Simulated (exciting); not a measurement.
# C K-edge absorption of KCdCO3F, all-electron BSE, part 3 of 3

How far do the exchange and direct terms reshape the C K edge of KCdCO3F?

exciting sodium; X-ray absorption, core-level Bethe-Salpeter equation, exchange and statically screened direct term, Tamm-Dancoff, all-electron LAPW+lo PBEsol.

So far. Step 5 (Independent particles): Maxima (height): 4.7 eV (0.67), 14.8 eV (0.34), 16.7 eV (0.81) and 21.4 eV (0.23). Against the singlet run the r.m.s. difference is 116 %. Moving the earlier curve by +7.0 eV leaves 48 %. The highest maximum lies at 16.7 eV (0.81), against -1.9 eV (1.00). Step 6 (Exchange alone): Maxima (height): 5.0 eV (0.65), 14.8 eV (0.28), 16.9 eV (0.76) and 21.4 eV (0.27). Against the independent-particle run the r.m.s. difference is 22 %. Moving the earlier curve by +0.3 eV leaves 8 %.

## 8. Another input

In this try the input is made faulty on purpose, to show what that does.

Contents of input.xml:

```
<input>
  <title>KCdCO3F</title>
  <structure speciespath="." autormt="false" epslat="1.0e-5">
    <crystal>
      <basevect>9.6988303603 0.0000000000 0.0000000000</basevect>
      <basevect>-4.8494151801 8.3994334790 0.0000000000</basevect>
      <basevect>0.0000000000 0.0000000000 8.3760220733</basevect>
    </crystal>
    <species speciesfile="Cd.xml" rmt="1.664">
      <atom coord="0.6666666667 0.3333333333 0.5000000000"/>
    </species>
    <species speciesfile="K.xml" rmt="1.741">
      <atom coord="0.0000000000 0.0000000000 0.0000000000"/>
    </species>
    <species speciesfile="F.xml" rmt="1.664">
      <atom coord="0.6666666667 0.3333333333 0.0000000000"/>
    </species>
    <species speciesfile="O.xml" rmt="1.147">
      <atom coord="0.6150000000 0.8075000000 0.5000000000"/>
      <atom coord="0.1925000000 0.8075000000 0.5000000000"/>
      <atom coord="0.1925000000 0.3850000000 0.5000000000"/>
    </species>
    <species speciesfile="C.xml" rmt="1.147">
      <atom coord="0.3333333333 0.6666666667 0.5000000000"/>
    </species>
  </structure>
  <groundstate do="skip" xctype="GGA_PBE_SOL" ngridk="3 3 3" rgkmax="6.5" gmaxvr="15" nempty="8" swidth="0.001" maxscl="100" epsengy="1e-5"/>
  <xs xstype="BSE" ngridk="2 2 2" ngridq="2 2 2" vkloff="0 0 0" rgkmax="6.5" nempty="44" gqmax="3" lmaxapwwf="5" lmaxemat="2" broad="0.01654" tevout="true">
    <energywindow intv="9.373 10.990" points="439"/>
    <screening screentype="full" nempty="70"/>
    <BSE xas="true" xasspecies="5" xasatom="1" xasedge="K" bsetype="singlet" nstlxas="1 40"/>
    <qpointset>
      <qpoint>0 0 0</qpoint>
    </qpointset>
    <plan>
      <doonly task="xsgeneigvec"/>
      <doonly task="writepmatxs"/>
      <doonly task="scrgeneigvec"/>
      <doonly task="scrwritepmat"/>
      <doonly task="screen"/>
      <doonly task="scrcoulint"/>
      <doonly task="exccoulint"/>
    </plan>
  </xs>
</input>
```

Contents of input.xml for the last start (plan only):

```
  <plan>
    <doonly task="bse"/>
  </plan>
```

Started as:

```sh
> OMP_NUM_THREADS=1 mpirun -n 4 exciting
> OMP_NUM_THREADS=4 exciting
```

Numbers of over 12 decimals in the logs are rounded to 6 here.

Log:

```text
| EXCITING SODIUM started for task xsgeneigvec ( 301)                          =
One-shot GS runs for BSE calculations
One-shot GS runs for k+qmt/2 grids
Info(xsgeneigvec): Generating eigenvectors for Q-point      1
Info(xsgeneigvec): Generation of eigenvectors finished
| EXCITING SODIUM started for task writepmatxs ( 320)                          =
Info(writepmatxs): Momentum matrix elements finished
| EXCITING SODIUM started for task scrgeneigvec ( 401)                         =
One-shot GS runs for BSE calculations
One-shot GS runs for k+qmt/2 grids
[...]
Info(setup_bse_block): Setting up RR part of hamiltonian
Info(setup_bse_block): Singlet spin state
Info(bse): Diagonalizing RR Hamiltonian (TDA)
Info(bse): Invoking Lapack routine ZHEEVR
       640 eigen solutions found in the interval:
         i1=       1 i2=     640
Info(bse): Writing excition energies and oscillator strengths to text file.
Info(makespectrum_dist): Making spectrum using formula for coupling with time reversed AR basis.
Info(makespectrum_dist): Using formalism for vanishing momentum transfer.
Info(writederived): Writing quantities derived from the macroscopic dielectric function.
Info(bselauncher): Spectrum finished for iqmt=  1
Info(bselauncher): All done for BSE type singlet
```

Wall time 4.4 min (4 MPI ranks of Arm Neoverse V1, shared host).

The input has a fault: a coarse mesh through the zone centre samples only symmetric points. In all it changes the k mesh from 3×3×3 to 2×2×2 and mesh offset from shifted to 0 0 0. The spectrum differs from the singlet run by 17 % r.m.s. The first bright state moves from -1.87 to -1.81 eV. The lowest bare transition of this run lies at 0.00 eV, against 0.60. A coarse mesh samples few band energies, and it inflates the long-range part of the attraction. Symmetric points repeat the same band energies.

```
E (eV)  first run  this run
  -5.0       0.02      0.02
  -4.0       0.05      0.04
  -3.0       0.14      0.13
  -2.0       0.92      0.86
  -1.0       0.22      0.24
   0.0       0.07      0.07
   1.0       0.04      0.04
   2.0       0.03      0.04
   3.0       0.04      0.04
   4.0       0.09      0.07
   5.0       0.27      0.22
   6.0       0.20      0.20
   7.0       0.26      0.24
   8.0       0.35      0.36
   9.0       0.91      0.88
  10.0       0.41      0.34
  11.0       0.26      0.39
  12.0       0.11      0.12
  13.0       0.13      0.14
  14.0       0.16      0.13
  15.0       0.09      0.06
  16.0       0.06      0.06
  17.0       0.04      0.06
  18.0       0.05      0.09
  19.0       0.06      0.05
  20.0       0.05      0.04
  21.0       0.04      0.03
  22.0       0.04      0.05
```

## 9. From independent particles to the full kernel

| level | curve passes 0.15 (eV) | highest maximum (eV) | its height |
| --- | --- | --- | --- |
| IP | 3.7 | 16.7 | 0.81 |
| RPA | 4.0 | 16.9 | 0.76 |
| singlet | -2.9 | -1.9 | 1.00 |

```csv
E (eV),IP,RPA,singlet
-5.0,0.00,0.00,0.02
-4.0,0.00,0.00,0.05
-3.0,0.00,0.00,0.14
-2.0,0.01,0.00,0.92
-1.0,0.01,0.01,0.22
0.0,0.01,0.01,0.07
1.0,0.02,0.01,0.04
2.0,0.03,0.02,0.03
3.0,0.06,0.04,0.04
4.0,0.24,0.15,0.09
5.0,0.59,0.64,0.27
6.0,0.13,0.18,0.20
7.0,0.11,0.12,0.26
8.0,0.07,0.07,0.35
9.0,0.06,0.06,0.91
10.0,0.06,0.06,0.41
11.0,0.07,0.07,0.26
12.0,0.09,0.08,0.11
13.0,0.09,0.08,0.13
14.0,0.19,0.16,0.16
15.0,0.32,0.27,0.09
16.0,0.52,0.40,0.06
17.0,0.74,0.76,0.04
18.0,0.38,0.51,0.05
19.0,0.18,0.20,0.06
20.0,0.22,0.24,0.05
21.0,0.22,0.24,0.04
22.0,0.17,0.20,0.04
```

## 10. Outcome

```
absorber and edge   : C K, atom 7
surroundings        : 3 O at 1.25 Å (trigonal planar, site symmetry -6m2)
first bright state  : -1.87 eV from the Kohn–Sham onset, on this mesh
highest maximum     : -1.9 eV
cost of the BSE run : 19 min on 4 MPI ranks of Arm Neoverse V1, shared host; the last task ran on as many threads
```

**Reading.** Is a core exciton bound? Yes on this mesh: the first bright state (over 5 % of the brightest) lies at -1.87 eV from the Kohn–Sham onset and at -2.47 eV from the lowest bare transition of its own mesh; weaker or dark states reach down to -2.21 eV. Exchange alone changes the independent-particle spectrum by 22 % r.m.s. A mesh of 27 points doesn't converge binding energies, and fine structure above the first lines is partly noise of the mesh. The kernel cutoff is low for a compact core orbital, so the effect of exchange is a lower bound. The zero comes from the unshifted 3×3×3 ground-state mesh; it is exact only where the band minimum lies on that mesh. The Kohn–Sham onset, 267 eV, is no photon energy (tabulated edge of the element: 284.2 eV): the scale needs a rigid shift. No quasiparticle correction widens the gap or stretches the bands. Vibrations and energy-dependent lifetimes are left out. The structure is a published determination, not relaxed.

[Banner, clock and machine lines of the logs are left out without a mark of their own.]

[Logs are printed without paths, hosts, clocks, repeated set-up lines and the standing remarks that a program may print on its own settings, such as how far it seeks lower states.]

[Hosts, paths, dates, database ids (printed as entryN), source tags and the programs' standing remarks are cut or masked in the printed files.]
